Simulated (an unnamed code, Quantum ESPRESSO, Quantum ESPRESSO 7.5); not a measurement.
## Ca(111), 5 layers: capacitance across a vacuum gap

Wanted: the capacitance of Ca(111), 5 layers by the effective screening medium.

Calculated with Quantum ESPRESSO 7.5; plane-wave DFT, PBE, GBRV ultrasoft pseudopotentials (geometry by the unnamed code with PAW datasets; geometry under PBE).

**Measured values to reproduce.**

For Ca (polycrystalline sample, no single face), “Anisotropic work function of elemental crystals” (2019, arxiv:1902.07811) quotes earlier work: work function, loosely compared (polycrystalline sample, no single face) 2.87 eV.

### Step 1. Starting point

The cell holds 5 atoms: 5 Ca. Cell: a = 3.946 Å, b = 3.946 Å, c = 27.886 Å, α = 90.0°, β = 90.0°, γ = 60.0°. It derives from Ca. Vacuum lies along c.

### Step 2. Geometry from the unnamed code

The geometry comes first, from a plane-wave PAW code, so that the later runs on this slab share one structure.

Contents of input.yaml:

```yaml
crystal:
  lattice:
    - [3.945655839, 0.0, 0.0]
    - [1.9728279195, 3.4170381912, 0.0]
    - [0.0, 0.0, 27.8864580083]
  atoms:
    - { symbol: Ca, position: [0.6666666667, 0.6666666667, 0.2689477451] }
    - { symbol: Ca, position: [0.0, 0.0, 0.3844738725] }
    - { symbol: Ca, position: [0.3333333333, 0.3333333333, 0.5] }
    - { symbol: Ca, position: [0.6666666667, 0.6666666667, 0.6155261275] }
    - { symbol: Ca, position: [0.0, 0.0, 0.7310522549] }
kpoints:
  mp_grid: { grid: [6, 6, 1] }
hamiltonian:
  xc: pbe
scf:
  occupations: { method: fermi_dirac, width: 0.1 }
  convergence: { dr2_threshold: 1.0e-08 }
efield:
  axis: 3
  dipole_correction: true
  ramp_position: 0.97
  ramp_width: 0.04
relax:
  f_tol: 0.01
  constraints: [{ sites: [0, 1, 2] }]
output:
  write_potential: true
  write_density: true
  volumetric_format: npy
```

Command:

```sh
$ dft run input.yaml --threads 4 --pin off --max-ram 8192MiB --backend cpu --events-out ev --progress --plain --runs-dir out
```

Numbers of over 12 decimals in the logs are rounded to 6 here.

Output:

```text
Engine: dft, aarch64-unknown-linux-gnu
Pseudopotentials: kind: paw
Pseudopotential: Ca, paw, valence charge 10, recommended cutoff 420 eV (normal), Ca.paw
Functional definition: PBE
  parameter kappa = 0.804
  parameter beta = 0.066725
  exchange = pbe_x(kappa = kappa, mu = beta*pi^2/3)
  correlation = pbe_c(beta = beta)
Crystal: 5 atoms, lattice volume = 375.978 Å³
Basis set: ecut = 420 eV, 7461 PW (Γ), exchange–correlation on 54×54×384 points (8 copies of the dense FFT grid, shifted against one another)
Bands: 30, of which v1, the nominal top of the filled ones, is band 25 counted from 1 (24 counted from 0)
Symmetry: 6 space group operations
k-points: 7 of 36 (time reversal used)
Non-local potential: Ca, projectors of the file, l = 0: 3, l = 1: 2, l = 2: 2
PAW form: soft (Blöchl's): semilocal exchange-correlation on the pseudo side does not see the compensation charge
PAW one-centre angular grid: Ca, 110 points (default); XC on 64 Gauss nodes
Initial density: superposition of atomic densities (neutral atoms: chi_scale 0, normalization atom), corrected by the library's trained network
Initial wavefunctions: pseudopotential atomic-orbital guess
Functional: x = pbe(κ = 0.804, μ = 0.219515), c = pbe(β = 0.066725)
SCF iter   1: F=—  HF=-9083.646327 eV  |F-HF|=—  |Δ(HF+E_count)|=         —  Δρ=2.62e-3  dr2=1.45e0  ethr=1.77e-3  p=0.000 e·Å  D=1.03e-4 V/Å  ΔV_dip=-0.00 eV  dr2_dipole=8.84e-5  V_vac-E_F(+/−)=2.84/2.84 eV  ⟨swp⟩=12.9  Hψ=2612  notcnv=0
efield: sawtooth ramp at fractional position 0.9700 (set: `efield.ramp_position`, or a place that a band, a saddle search or an elastic batch's reference lends), width 0.0400; the density the first Hamiltonian is built on has a dipole p = 0.000 e·Å; the dipole correction subtracts the counter field D = 1.03e-4 V/Å, which shifts the + side's vacuum level by -0.00 eV against the − side's; the planar-averaged density in the ramp window peaks in size at 6.7e-6 e/Å³
automatic band count: the SCF goes on with 35 bands, as 30 were too few: the levels above may hold too much charge
preconditioner: auto → LDOS  [metal: Δε(μ)=0.102 eV  Ē_g=2.344 eV  σ=0.100 eV  W_gap=0.25  n_scr=46 (ndim 8)  ℏωp=6.1 eV  f_vac=0.369  D(μ)=7.74/eV (n_scr^D=46)  β→1.0]
SCF iter   2: F=—  HF=-9083.608139 eV  |F-HF|=—  |Δ(HF+E_count)|=   3.82e-2  Δρ=9.32e-4  dr2=6.34e-3  ethr=1.77e-3  p=0.000 e·Å  D=2.70e-5 V/Å  ΔV_dip=-0.00 eV  dr2_dipole=2.01e-6  V_vac-E_F(+/−)=3.01/3.01 eV  ⟨swp⟩=1.1  Hψ=302  notcnv=0
SCF iter   3: F=—  HF=-9083.608744 eV  |F-HF|=—  |Δ(HF+E_count)|=   6.05e-4  Δρ=7.74e-4  dr2=1.01e-2  ethr=1.27e-5  p=0.000 e·Å  D=2.17e-5 V/Å  ΔV_dip=-0.00 eV  dr2_dipole=1.07e-7  V_vac-E_F(+/−)=3.00/3.00 eV  ⟨swp⟩=2.0  Hψ=393  notcnv=0
SCF iter   4: F=—  HF=-9083.607918 eV  |F-HF|=—  |Δ(HF+E_count)|=   8.26e-4  Δρ=1.93e-4  dr2=2.23e-4  ethr=1.27e-5  p=0.000 e·Å  D=1.78e-5 V/Å  ΔV_dip=-0.00 eV  dr2_dipole=5.87e-9  V_vac-E_F(+/−)=3.01/3.01 eV  ⟨swp⟩=2.0  Hψ=323  notcnv=0
SCF iter   5: F=—  HF=-9083.607892 eV  |F-HF|=—  |Δ(HF+E_count)|=   2.68e-5  Δρ=3.27e-5  dr2=1.42e-5  ethr=4.47e-7  p=0.000 e·Å  D=1.36e-5 V/Å  ΔV_dip=-0.00 eV  dr2_dipole=8.90e-10  V_vac-E_F(+/−)=3.01/3.01 eV  ⟨swp⟩=2.1  Hψ=411  notcnv=0
SCF iter   6: F=—  HF=-9083.607883 eV  |F-HF|=—  |Δ(HF+E_count)|=   8.13e-6  Δρ=1.37e-5  dr2=9.81e-7  ethr=2.85e-8  p=0.000 e·Å  D=1.23e-5 V/Å  ΔV_dip=-0.00 eV  dr2_dipole=3.61e-12  V_vac-E_F(+/−)=3.02/3.02 eV  ⟨swp⟩=2.9  Hψ=423  notcnv=0
SCF iter   7: F=—  HF=-9083.608083 eV  |F-HF|=—  |Δ(HF+E_count)|=   1.99e-4  Δρ=4.46e-6  dr2=1.32e-7  ethr=1.96e-9  p=0.000 e·Å  D=1.19e-5 V/Å  ΔV_dip=-0.00 eV  dr2_dipole=2.66e-11  V_vac-E_F(+/−)=3.02/3.02 eV  ⟨swp⟩=2.3  Hψ=416  notcnv=0
SCF iter   8: F=—  HF=-9083.608083 eV  |F-HF|=—  |Δ(HF+E_count)|=  4.75e-10  Δρ=1.26e-6  dr2=1.38e-8  ethr=2.64e-10  p=0.000 e·Å  D=1.17e-5 V/Å  ΔV_dip=-0.00 eV  dr2_dipole=4.90e-12  V_vac-E_F(+/−)=3.02/3.02 eV  ⟨swp⟩=2.0  Hψ=347  notcnv=0
SCF iter   9: F=-9083.608083 eV  HF=-9083.608083 eV  |F-HF|=1.67e-9  |Δ(HF+E_count)|=   3.58e-9  Δρ=3.12e-7  dr2=2.45e-9  ethr=2.00e-11  p=0.000 e·Å  D=1.16e-5 V/Å  ΔV_dip=-0.00 eV  dr2_dipole=1.50e-13  V_vac-E_F(+/−)=3.02/3.02 eV  ⟨swp⟩=8.6  Hψ=1425  notcnv=0
WARN: efield: at this solve's end the planar-averaged density reaches 1.09e-5 e/Å³ inside the ramp window [0.9341, 0.0459] (bound 1e-5 e/Å³); the window's nearer edge stands 5.66 Å from this solve's nearest atom along the axis. Its work functions, free energy, forces, stress, dipole, levels and responses can be off, and this figure does not tell by how much. A short vacuum, a low `basis.ecutwfc` or `basis.ecutrho_ratio` and negative occupations (`scf.occupations.method`) can put density there. See the manual's quickstart, § The vacuum guard
SCF 1 converged in 9 iterations: F = -9083.608083 eV  dr2 = 2.45e-9
  greatest PAW one-centre occupation: 0.996 electrons in one spin orbital (limit 2), on the Ca atom at site 4 (counted from 0), in its partial waves of l = 0
relax step   1: F+E_penalty+E_count = -9083.60808281 eV  Δ(F+E_penalty+E_count) = +0.000e0 eV  max|allowed force component| = 7.685e-2 eV/Å  Δτ_max = 0.0000 Å  (9 SCF iters, accepted)
Bands: 35, of which v1, the nominal top of the filled ones, is band 25 counted from 1 (24 counted from 0)
Initial density: handed on by an earlier stage of this run
Initial wavefunctions: those handed on with the density
iter 1 solved again at ethr=1.16e-4 eV; its pass at ethr=3.10e-3 eV (dr2=5.78e-2 eV) is discarded
SCF iter   1: F=—  HF=-9083.612309 eV  |F-HF|=—  |Δ(HF+E_count)|=         —  Δρ=6.78e-4  dr2=3.27e-2  ethr=1.16e-4  p=0.000 e·Å  D=1.15e-5 V/Å  ΔV_dip=-0.00 eV  dr2_dipole=7.13e-4  V_vac-E_F(+/−)=3.02/3.02 eV  ⟨swp⟩=1.6  Hψ=853  notcnv=0
efield: sawtooth ramp at fractional position 0.9700 (set: `efield.ramp_position`, or a place that a band, a saddle search or an elastic batch's reference lends), width 0.0400; the density the first Hamiltonian is built on has a dipole p = 0.000 e·Å; the dipole correction subtracts the counter field D = 1.15e-5 V/Å, which shifts the + side's vacuum level by -0.00 eV against the − side's; the planar-averaged density in the ramp window peaks in size at 1.1e-5 e/Å³
preconditioner: auto → LDOS  [metal: Δε(μ)=0.037 eV  Ē_g=2.361 eV  σ=0.100 eV  W_gap=0.09  n_scr=46 (ndim 8)  ℏωp=6.1 eV  f_vac=0.371  D(μ)=7.48/eV (n_scr^D=46)  β→1.0]
SCF iter   2: F=—  HF=-9083.611039 eV  |F-HF|=—  |Δ(HF+E_count)|=   1.27e-3  Δρ=3.32e-4  dr2=1.59e-3  ethr=6.55e-5  p=0.003 e·Å  D=1.41e-3 V/Å  ΔV_dip=-0.04 eV  dr2_dipole=4.62e-4  V_vac-E_F(+/−)=2.98/3.02 eV  ⟨swp⟩=1.3  Hψ=248  notcnv=0
SCF iter   3: F=—  HF=-9083.610888 eV  |F-HF|=—  |Δ(HF+E_count)|=   1.51e-4  Δρ=1.48e-4  dr2=2.59e-4  ethr=3.19e-6  p=0.002 e·Å  D=7.65e-4 V/Å  ΔV_dip=-0.02 eV  dr2_dipole=3.26e-6  V_vac-E_F(+/−)=3.00/3.02 eV  ⟨swp⟩=2.0  Hψ=379  notcnv=0
SCF iter   4: F=—  HF=-9083.610859 eV  |F-HF|=—  |Δ(HF+E_count)|=   2.91e-5  Δρ=3.28e-5  dr2=2.13e-5  ethr=5.19e-7  p=0.001 e·Å  D=7.02e-4 V/Å  ΔV_dip=-0.02 eV  dr2_dipole=2.99e-6  V_vac-E_F(+/−)=3.00/3.02 eV  ⟨swp⟩=2.0  Hψ=280  notcnv=0
SCF iter   5: F=—  HF=-9083.610834 eV  |F-HF|=—  |Δ(HF+E_count)|=   2.52e-5  Δρ=1.16e-5  dr2=1.30e-6  ethr=4.26e-8  p=0.001 e·Å  D=5.78e-4 V/Å  ΔV_dip=-0.02 eV  dr2_dipole=9.54e-9  V_vac-E_F(+/−)=3.00/3.02 eV  ⟨swp⟩=2.0  Hψ=313  notcnv=0
SCF iter   6: F=—  HF=-9083.611031 eV  |F-HF|=—  |Δ(HF+E_count)|=   1.98e-4  Δρ=3.38e-6  dr2=6.11e-8  ethr=2.59e-9  p=0.001 e·Å  D=5.13e-4 V/Å  ΔV_dip=-0.01 eV  dr2_dipole=3.71e-9  V_vac-E_F(+/−)=3.00/3.02 eV  ⟨swp⟩=2.0  Hψ=414  notcnv=0
SCF iter   7: F=—  HF=-9083.611031 eV  |F-HF|=—  |Δ(HF+E_count)|=   4.02e-9  Δρ=1.14e-6  dr2=1.42e-8  ethr=2.00e-11  p=0.001 e·Å  D=4.97e-4 V/Å  ΔV_dip=-0.01 eV  dr2_dipole=1.56e-9  V_vac-E_F(+/−)=3.00/3.02 eV  ⟨swp⟩=9.3  Hψ=1490  notcnv=0
SCF iter   8: F=-9083.611031 eV  HF=-9083.611031 eV  |F-HF|=6.64e-10  |Δ(HF+E_count)|=   3.22e-9  Δρ=4.68e-7  dr2=2.03e-9  ethr=2.00e-11  p=0.001 e·Å  D=4.91e-4 V/Å  ΔV_dip=-0.01 eV  dr2_dipole=3.93e-11  V_vac-E_F(+/−)=3.00/3.02 eV  ⟨swp⟩=8.1  Hψ=1264  notcnv=0
SCF 2 converged in 8 iterations: F = -9083.611031 eV  dr2 = 2.03e-9
relax step   2: F+E_penalty+E_count = -9083.61103131 eV  Δ(F+E_penalty+E_count) = -2.948e-3 eV  max|allowed force component| = 4.665e-2 eV/Å  Δτ_max = 0.0585 Å  (8 SCF iters, accepted)
SCF iter   1: F=—  HF=-9083.610857 eV  |F-HF|=—  |Δ(HF+E_count)|=         —  Δρ=1.05e-3  dr2=1.78e-1  ethr=1.23e-3  p=0.001 e·Å  D=4.91e-4 V/Å  ΔV_dip=-0.01 eV  dr2_dipole=1.26e-1  V_vac-E_F(+/−)=3.01/3.02 eV  ⟨swp⟩=4.3  Hψ=617  notcnv=0
efield: sawtooth ramp at fractional position 0.9700 (set: `efield.ramp_position`, or a place that a band, a saddle search or an elastic batch's reference lends), width 0.0400; the density the first Hamiltonian is built on has a dipole p = 0.001 e·Å; the dipole correction subtracts the counter field D = 4.91e-4 V/Å, which shifts the + side's vacuum level by -0.01 eV against the − side's; the planar-averaged density in the ramp window peaks in size at 9.8e-6 e/Å³
preconditioner: auto → LDOS  [metal: Δε(μ)=0.086 eV  Ē_g=2.397 eV  σ=0.100 eV  W_gap=0.21  n_scr=46 (ndim 8)  ℏωp=6.1 eV  f_vac=0.376  D(μ)=7.50/eV (n_scr^D=46)  β→1.0]
SCF iter   2: F=—  HF=-9083.616671 eV  |F-HF|=—  |Δ(HF+E_count)|=   5.81e-3  Δρ=1.03e-3  dr2=3.04e-1  ethr=3.55e-4  p=0.009 e·Å  D=4.44e-3 V/Å  ΔV_dip=-0.12 eV  dr2_dipole=2.66e-1  V_vac-E_F(+/−)=2.92/3.04 eV  ⟨swp⟩=1.7  Hψ=306  notcnv=0
SCF iter   3: F=—  HF=-9083.613070 eV  |F-HF|=—  |Δ(HF+E_count)|=   3.60e-3  Δρ=4.34e-4  dr2=6.14e-2  ethr=3.55e-4  p=0.005 e·Å  D=2.42e-3 V/Å  ΔV_dip=-0.07 eV  dr2_dipole=4.96e-2  V_vac-E_F(+/−)=2.96/3.03 eV  ⟨swp⟩=1.0  Hψ=245  notcnv=0
SCF iter   4: F=—  HF=-9083.612783 eV  |F-HF|=—  |Δ(HF+E_count)|=   2.87e-4  Δρ=3.89e-4  dr2=2.25e-2  ethr=1.23e-4  p=0.002 e·Å  D=9.67e-4 V/Å  ΔV_dip=-0.03 eV  dr2_dipole=1.69e-2  V_vac-E_F(+/−)=2.98/3.01 eV  ⟨swp⟩=1.0  Hψ=245  notcnv=0
SCF iter   5: F=—  HF=-9083.612482 eV  |F-HF|=—  |Δ(HF+E_count)|=   3.01e-4  Δρ=1.85e-4  dr2=8.50e-3  ethr=4.49e-5  p=0.002 e·Å  D=1.10e-3 V/Å  ΔV_dip=-0.03 eV  dr2_dipole=6.67e-3  V_vac-E_F(+/−)=2.98/3.01 eV  ⟨swp⟩=1.0  Hψ=245  notcnv=0
SCF iter   6: F=—  HF=-9083.612356 eV  |F-HF|=—  |Δ(HF+E_count)|=   1.26e-4  Δρ=4.88e-5  dr2=6.15e-4  ethr=1.70e-5  p=0.003 e·Å  D=1.27e-3 V/Å  ΔV_dip=-0.04 eV  dr2_dipole=4.85e-4  V_vac-E_F(+/−)=2.98/3.01 eV  ⟨swp⟩=1.0  Hψ=245  notcnv=0
SCF iter   7: F=—  HF=-9083.612354 eV  |F-HF|=—  |Δ(HF+E_count)|=   2.71e-6  Δρ=1.02e-5  dr2=6.96e-6  ethr=1.23e-6  p=0.003 e·Å  D=1.27e-3 V/Å  ΔV_dip=-0.04 eV  dr2_dipole=4.42e-6  V_vac-E_F(+/−)=2.98/3.01 eV  ⟨swp⟩=1.0  Hψ=245  notcnv=0
SCF iter   8: F=—  HF=-9083.612534 eV  |F-HF|=—  |Δ(HF+E_count)|=   1.80e-4  Δρ=2.45e-6  dr2=4.41e-7  ethr=1.39e-8  p=0.003 e·Å  D=1.27e-3 V/Å  ΔV_dip=-0.04 eV  dr2_dipole=3.36e-7  V_vac-E_F(+/−)=2.98/3.01 eV  ⟨swp⟩=1.3  Hψ=248  notcnv=0
SCF iter   9: F=—  HF=-9083.612534 eV  |F-HF|=—  |Δ(HF+E_count)|=   1.69e-8  Δρ=8.23e-7  dr2=5.48e-8  ethr=8.81e-10  p=0.003 e·Å  D=1.26e-3 V/Å  ΔV_dip=-0.03 eV  dr2_dipole=3.01e-8  V_vac-E_F(+/−)=2.98/3.01 eV  ⟨swp⟩=1.9  Hψ=264  notcnv=0
SCF iter  10: F=-9083.612534 eV  HF=-9083.612534 eV  |F-HF|=3.30e-9  |Δ(HF+E_count)|=   2.95e-9  Δρ=5.46e-7  dr2=4.95e-9  ethr=2.00e-11  p=0.003 e·Å  D=1.25e-3 V/Å  ΔV_dip=-0.03 eV  dr2_dipole=2.12e-9  V_vac-E_F(+/−)=2.98/3.01 eV  ⟨swp⟩=8.4  Hψ=1365  notcnv=0
SCF 3 converged in 10 iterations: F = -9083.612534 eV  dr2 = 4.95e-9
relax step   3: F+E_penalty+E_count = -9083.61253361 eV  Δ(F+E_penalty+E_count) = -1.502e-3 eV  max|allowed force component| = 7.847e-3 eV/Å  Δτ_max = 0.0819 Å  (10 SCF iters, accepted)
NSCF: frozen V_eff on 7 k-points
the search or the solves at the SCF's close seem to have found levels that the self-consistency loop had missed (the run counts 1). By its estimate they hold 1.99e-7 electrons. The energies and the density leave them out; if the run goes on with those levels, later outputs use occupations computed again with them
WARN: The output density's exchange-correlation potential varies sharply where the density is thin. Do not read a vacuum level from v_tot or v_xc, or from such a field of the output density. On a cell that repeats whose density bears no net charge and no dipole along the vacuum's axis use v_es (v_loc + v_h of the components); under efield.dipole_correction with no amplitude use v_es + v_field, which holds any externa [...]
SCF converged after 10 iterations
Free energy (F): -9083.612534 eV
Harris-Foulkes:  -9083.612534 eV  (|F-HF|=3.30e-9)
Internal energy: -9083.370403 eV  (E = F + TS)
E sigma→0 (E₀):  -9083.491468 eV
Entropy (-TS):   -0.242131 eV (-48.426 meV/atom)
Fermi energy:    1.589355 eV
Dipole field:    D = 0.001296 V/Å  (p = 0.002693 e·Å, saw-weighted, corrected)
Work function:   Φ+ = 2.9793 eV   Φ− = 3.0156 eV
Levels:          The Fermi level and band energies are counted from a zero that moves with the ramp; work functions are not
--- Per-component energies (eV) ---
  E_band       = -1051.875440
  E_kinetic    = 1375.538052
  E_local      = -19158.862211  (includes V_loc(G=0)·N_el)
  E_nonlocal   = 318.216649
  E_hartree    = 8790.232786
  E_xc         = -678.016088
  E_vxc        = -844.967424  (∫ρ·V_xc dr)
  E_paw        = -4291.114178  (= ΣΔE_a)
  E_vpaw       = -322.252197  (= ΣTr[D̂ρ^β])
  E_aug_tail   = -0.000030  (compensation charges beyond the density's cutoff)
  E_efield     = 0.000002  (sawtooth field / dipole correction)
  E_vefield    = -0.015789  (∫n·V_field dr)
  E_ewald      = 4560.634615
  E_smearing   = -0.242131  (= −TS)
  E_closure    = 0.000000  (closes the sum)
  Σ components = -9083.612534   (vs F -9083.612534, Δ=0.00e0)
--- Forces (eV/Å), atoms counted from 1 ---
  atom   1  Ca     0.00000000     0.00000000     0.07880834
  atom   2  Ca     0.00000000     0.00000000    -0.04676967
  atom   3  Ca    -0.00000000     0.00000000    -0.03010595
  atom   4  Ca     0.00000000    -0.00000000    -0.00784650
  atom   5  Ca    -0.00000000    -0.00000000     0.00589935
  max |Σ_I F_I| component: 1.44e-5 eV/Å
--- Band table (eV; the first three rows and the last of 7) ---
  k-point 0: bands = [... 21 lower, -1.9734, -1.3951, -0.6417, 0.1470, 1.5051, 1.9179, 2.3542, 2.8173, ... 6 higher]
  k-point 1: bands = [... 21 lower, -1.5773, -1.0100, -0.2679, 0.5161, 1.5929, 2.0692, 2.4638, 2.8257, ... 6 higher]
  k-point 2: bands = [... 21 lower, -0.4985, 0.0128, 0.6777, 1.3785, 1.8016, 2.1599, 2.3151, 2.3344, ... 6 higher]
  k-point 6: bands = [... 21 lower, 1.4134, 1.4224, 1.5197, 1.6158, 1.6217, 1.8816, 2.0059, 2.0180, ... 6 higher]
--- Relaxed structure (3 steps of the walk, 3 accepted, 0 SCFs on fresh bases) ---
  F+E_penalty+E_count = -9083.61253361 eV   max|allowed force component| = 7.847e-3 eV/Å
  atoms:
    - { symbol: Ca, position: [0.666667, 0.666667, 0.268948] }
    - { symbol: Ca, position: [0.0, 0.0, 0.3844738725] }
    - { symbol: Ca, position: [0.333333, 0.333333, 0.500000] }
    - { symbol: Ca, position: [0.666667, 0.666667, 0.614259] }
    - { symbol: Ca, position: [0, 0, 0.726019] }
```

Elapsed: 7.8 s, on 4 threads of Arm Neoverse V1, shared host; peak memory 0.6 GiB.

The steps of the relaxation:

```csv
step,energy less that of the first step (eV),largest force component (eV/Å)
1,0.0000,0.0769
2,-0.0029,0.0466
3,-0.0045,0.0078
```

Forces are held to the 6 operations that the run works with; a distortion that breaks them can't arise in this run.

The atoms that moved most (Å):

```csv
atom,dx,dy,dz,length
Ca5,0.000,0.000,-0.140,0.140
Ca4,0.000,0.000,-0.035,0.035
```

Final coordinates:

```xyz
5
Lattice="3.9457 0.0000 0.0000 1.9728 3.4170 0.0000 0.0000 0.0000 27.8865" Properties=species:S:1:pos:R:3
Ca    3.9457    2.2780    7.5000
Ca    0.0000    0.0000   10.7216
Ca    1.9728    1.1390   13.9432
Ca    3.9457    2.2780   17.1295
Ca    0.0000    0.0000   20.2461
```

 Held were the atoms numbered 1, 2 and 3; the forces quoted are those on the free ones.

Read from the output:

```
free energy                     : -9083.6125 eV
energy at zero smearing         : -9083.4915 eV
smearing term TS                : 0.2421 eV
Fermi energy                    : 1.589 eV
symmetry operations             : 6
work function of the upper face : 2.979 eV
work function of the lower face : 3.016 eV
dipole along the normal         : 0.002693 e·Å
```

[end of part 1 of 5]

[Logs are printed without paths, hosts, clocks, repeated set-up lines and the standing remarks that a program may print on its own settings, such as how far it seeks lower states.]

[Hosts, paths, dates, database ids (printed as entryN), source tags and the programs' standing remarks are cut or masked in the printed files.]

[Maps of the electrostatic potential energy from the unnamed code leave out the sawtooth potential of an applied field or a dipole correction, so their vacuum need not be flat; planar profiles and work functions include it.]
